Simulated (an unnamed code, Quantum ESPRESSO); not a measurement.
# AlAu (Pm-3m): faulty phonon inputs

Wanted: the program's answer to mistakes in the inputs for AlAu (Pm-3m).

Method: DFT PBEsol, scalar-relativistic, plane waves, GBRV ultrasoft pseudopotentials, in Quantum ESPRESSO 7.5.

## 1. Set-up

It takes space group Pm-3m (No. 221, cubic). The conventional cell has a = 3.175 Å, b = 3.175 Å, c = 3.175 Å, α = 90.00°, β = 90.00°, γ = 90.00°. Nearest to Al lie 8 Au at 2.75 Å. Au has 8 Al at 2.75 Å nearest. Farther neighbours are not listed.

## 2. Self-consistent run for the response

Perturbation theory inherits every error of the wavefunctions, so the threshold is set near the limit of the arithmetic. Occupations are smeared.

Contents of scf.in:

```
&CONTROL
  calculation = 'scf'
  prefix      = 'x'
  outdir      = './tmp'
  pseudo_dir  = './pseudo'
  tprnfor     = .true.
  tstress     = .true.
/
&SYSTEM
  ibrav       = 0
  nat         = 2
  ntyp        = 2
  ecutwfc     = 40.0
  ecutrho     = 240.0
  occupations = 'smearing'
  smearing    = 'mv'
  degauss     = 0.02
/
&ELECTRONS
  conv_thr         = 1.0d-12
  mixing_beta      = 0.7
  electron_maxstep = 100
/
ATOMIC_SPECIES
 Al     26.9815  Al.upf
 Au    196.9666  Au.upf
CELL_PARAMETERS angstrom
     3.175114843    0.000000000    0.000000000
     0.000000000    3.175114843    0.000000000
     0.000000000    0.000000000    3.175114843
ATOMIC_POSITIONS crystal
 Al     0.000000000   0.000000000   0.000000000
 Au     0.500000000   0.500000000   0.500000000
K_POINTS automatic
 12 12 12 0 0 0
```

On the command line:

```console
> OMP_NUM_THREADS=1 mpirun -n 4 pw.x -nk 4 -in scf.in > scf.out
```

The program printed:

```text
[banners, grids, parts of the stress and lines that vanish by symmetry left out]
Program PWSCF v.7.5
     Message from routine setup:
     using ibrav=0 with symmetry is DISCOURAGED, use correct ibrav instead
[...]
kinetic-energy cutoff     =      40.0000  Ry
     charge density cutoff     =     240.0000  Ry
     scf convergence threshold =      1.0E-12
[...]
Exchange-correlation= SLA  PW   PSX  PSC
                           (   1   4  10   8   0   0   0)
[...]
48 Sym. Ops., with inversion, found
[...]
number of k points=    84  Marzari-Vanderbilt smearing, width (Ry)=  0.0200
[...]
End of self-consistent calculation
[...]
the Fermi energy is    13.3638 ev
!    total energy              =    -121.45580981 Ry
[...]
convergence has been achieved in  14 iterations
[...]
atom    1 type  1   force =     0.00000000    0.00000000    0.00000000
     atom    2 type  2   force =     0.00000000    0.00000000    0.00000000
     Total force =     0.000000     Total SCF correction =     0.000000
[...]
total   stress  (Ry/bohr**3)                   (kbar)     P=       -0.75
[...]
XML data file, charge density, pseudopotentials, collected wavefunctions

   JOB DONE.
```

The job ended after 13 s (4 MPI ranks of Arm Neoverse N1, shared host).

This step gave:

- volume per atom: 16.00 Å³
- pressure: -0.075 GPa
- gap on the k-mesh: 0 eV

The cell stands at -0.075 GPa, close enough for phonons.

## 3. Linear response at Γ

At q = 0 one unit cell holds all displacements; symmetry groups them into irreducible representations that are solved one by one. With smeared occupations no response to a homogeneous field can be asked.

Contents of ph.in:

```
phonons
&INPUTPH
  prefix       = 'x'
  outdir       = './tmp'
  fildyn       = 'g.dyn'
  tr2_ph       = 1.0d-18
  alpha_mix(1) = 0.4
  nmix_ph      = 8
/
0.000000000 0.000000000 0.000000000
```

On the command line:

```console
> OMP_NUM_THREADS=1 mpirun -n 4 ph.x -nk 4 -in ph.in > ph.out
```

The program printed:

```text
[banners, grids, parts of the stress and lines that vanish by symmetry left out]
[banner, memory and clock lines left out]
Program PHONON v.7.5

     ./tmp/x.save/

     IMPORTANT: XC functional enforced from input :
     Exchange-correlation= PBESOL
                           (   1   4  10   8   0   0   0)
     Any further DFT definition will be discarded
     Please, verify this is what you really want

     G-vector sticks info

     Check: negative core charge=   -0.000001
     Reading collected, re-writing distributed wavefunctions in ./tmp/

     Number and degeneracy of irreps per q-point
       N         xq(1)         xq(2)         xq(3)   N irreps
       1   0.000000000   0.000000000   0.000000000       2
        3   3

     Calculation of q =    0.0000000   0.0000000   0.0000000

     phonons

     bravais-lattice index     =            0
     lattice parameter (alat)  =       6.0001  a.u.
     unit-cell volume          =     216.0105 (a.u.)^3
     number of atoms/cell      =            2
     number of atomic types    =            2
     kinetic-energy cut-off    =      40.0000  Ry
     charge density cut-off    =     240.0000  Ry
     convergence threshold     =      1.0E-18
     beta                      =       0.4000
     number of iterations used =            8
     Exchange-correlation= PBESOL
                           (   1   4  10   8   0   0   0)

     celldm(1)=    6.00010  celldm(2)=    0.00000  celldm(3)=    0.00000
     celldm(4)=    0.00000  celldm(5)=    0.00000  celldm(6)=    0.00000

     crystal axes: (cart. coord. in units of alat)
               a(1) = (  1.0000  0.0000  0.0000 )
               a(2) = (  0.0000  1.0000  0.0000 )
               a(3) = (  0.0000  0.0000  1.0000 )

     reciprocal axes: (cart. coord. in units 2 pi/alat)
               b(1) = (  1.0000  0.0000  0.0000 )
               b(2) = (  0.0000  1.0000  0.0000 )
               b(3) = (  0.0000  0.0000  1.0000 )

     Atoms inside the unit cell:

     Cartesian axes

     site n.  atom      mass           positions (alat units)
        1  Al     26.9815   tau(    1) = (    0.00000    0.00000    0.00000  )
        2  Au    196.9666   tau(    2) = (    0.50000    0.50000    0.50000  )

     Computing dynamical matrix for
                    q = (   0.0000000   0.0000000   0.0000000 )

     49 Sym.Ops. (with q -> -q+G )

     G cutoff =  218.8609  (  13517 G-vectors)     FFT grid: ( 30, 30, 30)
     G cutoff =  145.9072  (   7249 G-vectors)  smooth grid: ( 25, 25, 25)

     number of k points=    84  Marzari-Vanderbilt smearing, width (Ry)=  0.0200
                       cart. coord. in units 2pi/alat
        k(    1) = (   0.0000000   0.0000000   0.0000000), wk =   0.0011574
        k(    2) = (   0.0000000   0.0000000   0.0833333), wk =   0.0069444
        k(    3) = (   0.0000000   0.0000000   0.1666667), wk =   0.0069444
        [... further k-points left out ...]

     PseudoPot. # 1 for Al read from file:
     ./pseudo/Al.upf
     Pseudo is Ultrasoft + core correction, Zval =  3.0
     Using radial grid of  893 points,  3 beta functions with:
                l(1) =   0
                l(2) =   1
                l(3) =   2
     Q(r) pseudized with  8 coefficients,  rinner =    0.900   0.900   0.900
                                                       0.900   0.900

     PseudoPot. # 2 for Au read from file:
     ./pseudo/Au.upf
     Pseudo is Ultrasoft + core correction, Zval = 11.0
     Using radial grid of  985 points,  7 beta functions with:
                l(1) =   0
                l(2) =   0
                l(3) =   1
                l(4) =   1
                l(5) =   2
                l(6) =   2
                l(7) =   3
     Q(r) pseudized with  6 coefficients,  rinner =    1.900   1.900   1.900
                                                       1.900   1.900   1.900
                                                       1.900

     Mode symmetry, O_h (m-3m)  point group:

     Atomic displacements:
     There are    2 irreducible representations

     Representation     1      3 modes -  To be done

     Representation     2      3 modes -  To be done

     Alpha used in Ewald sum =   2.4000

     Representation #   1 modes #   1   2   3

     Self-consistent Calculation
      thresh= 1.000E-02 alpha_mix =  0.400 |ddv_scf|^2 =  3.472E-06
      thresh= 1.863E-04 alpha_mix =  0.400 |ddv_scf|^2 =  4.177E-08
      thresh= 2.044E-05 alpha_mix =  0.400 |ddv_scf|^2 =  4.689E-09
      thresh= 6.847E-06 alpha_mix =  0.400 |ddv_scf|^2 =  1.086E-10
      thresh= 1.042E-06 alpha_mix =  0.400 |ddv_scf|^2 =  2.188E-12
      thresh= 1.479E-07 alpha_mix =  0.400 |ddv_scf|^2 =  3.514E-13
      thresh= 5.928E-08 alpha_mix =  0.400 |ddv_scf|^2 =  8.776E-16
      thresh= 2.962E-09 alpha_mix =  0.400 |ddv_scf|^2 =  1.167E-17
      thresh= 3.415E-10 alpha_mix =  0.400 |ddv_scf|^2 =  5.750E-19

     End of self-consistent calculation

     Convergence has been achieved

     Representation #   2 modes #   4   5   6

     Self-consistent Calculation
      thresh= 1.000E-02 alpha_mix =  0.400 |ddv_scf|^2 =  5.407E-08
      thresh= 2.325E-05 alpha_mix =  0.400 |ddv_scf|^2 =  1.225E-08
      thresh= 1.107E-05 alpha_mix =  0.400 |ddv_scf|^2 =  2.061E-09
      thresh= 4.540E-06 alpha_mix =  0.400 |ddv_scf|^2 =  5.089E-12
      thresh= 2.256E-07 alpha_mix =  0.400 |ddv_scf|^2 =  1.948E-13
      thresh= 4.414E-08 alpha_mix =  0.400 |ddv_scf|^2 =  1.085E-14
      thresh= 1.042E-08 alpha_mix =  0.400 |ddv_scf|^2 =  3.742E-16
      thresh= 1.934E-09 alpha_mix =  0.400 |ddv_scf|^2 =  3.953E-17
      thresh= 6.287E-10 alpha_mix =  0.400 |ddv_scf|^2 =  1.754E-19

     End of self-consistent calculation

     Convergence has been achieved

     Number of q in the star =    1
     List of q in the star:
          1   0.000000000   0.000000000   0.000000000

     Diagonalizing the dynamical matrix

     q = (    0.000000000   0.000000000   0.000000000 )

 **************************************************************************
     freq (    1) =      -0.447535 [THz] =     -14.928173 [cm-1]
     freq (    2) =      -0.447535 [THz] =     -14.928173 [cm-1]
     freq (    3) =      -0.447535 [THz] =     -14.928173 [cm-1]
     freq (    4) =       4.782650 [THz] =     159.532027 [cm-1]
     freq (    5) =       4.782650 [THz] =     159.532027 [cm-1]
     freq (    6) =       4.782650 [THz] =     159.532027 [cm-1]
 **************************************************************************

     Mode symmetry, O_h (m-3m)  point group:

     freq (   1-   3) =        -14.9  [cm-1]   --> T_1u G_15  G_4- I
     freq (   4-   6) =        159.5  [cm-1]   --> T_1u G_15  G_4- I
```

Elapsed: 1.7 min, on 4 MPI ranks.

Read from the output:

```
largest acoustic frequency at the zone centre before the sum rule : -14.93 cm⁻¹
highest optical zone-centre mode (no LO-TO term)                  : 159.5 cm⁻¹
lowest optical zone-centre mode                                   : 159.5 cm⁻¹
```

The acoustic modes at Γ come out as far as 14.9 cm⁻¹ from zero, where they should vanish, a sizeable error of basis and grid or of the response kernel of this functional.

## 4. Zone-centre response: a prefix that no ground state has

A fault is put into the input on purpose.

It starts from a fresh copy of the ground state of step 2.

Contents of ph.in:

```
phonons
&INPUTPH
  prefix       = 'y'
  outdir       = './tmp'
  fildyn       = 'b.dyn'
  tr2_ph       = 1.0d-18
  alpha_mix(1) = 0.4
  nmix_ph      = 8
/
0.000000000 0.000000000 0.000000000
```

The program printed:

```text
[banner, memory and clock lines left out]
Program PHONON v.7.5

     ./tmp/y.save/
     Message from routine qexsd_readschema :
     xml data file ./tmp/y.save/data-file-schema.xml not found
[abort message of the MPI launcher left out]

 %%%%%%%%%%%%%%%%%%%%%%%%%%%%%%%%%%%%%%%%%%%%%%%%%%%%%%%%%%%%%%%%%%%%%%%%%%%%%%
     Error in routine read_xml_file (1):
     fatal error reading xml file
 %%%%%%%%%%%%%%%%%%%%%%%%%%%%%%%%%%%%%%%%%%%%%%%%%%%%%%%%%%%%%%%%%%%%%%%%%%%%%%

     stopping ...
[abort message of the MPI launcher left out]
```

The job ended after 1.5 s (4 MPI ranks).

The program refused the input: “Error in routine read_xml_file (1): fatal error reading xml file”.

The fault: a prefix that no ground state has.

prefix and outdir have to be those of the pw.x run.

## 5. Outcome

| Item | Value |
| --- | --- |
| A prefix that no ground state has (ph.x) | refused: Error in routine read_xml_file (1): fatal error reading xml file |

In words: An error message ends the chain for a prefix that no ground state has.

[Host names and launcher messages were left out of these logs when they were recorded.]

[Logs are printed without paths, hosts, clocks, repeated set-up lines and the standing remarks that a program may print on its own settings, such as how far it seeks lower states.]

[Hosts, paths, dates, database ids (printed as entryN), source tags and the programs' standing remarks are cut or masked in the printed files.]
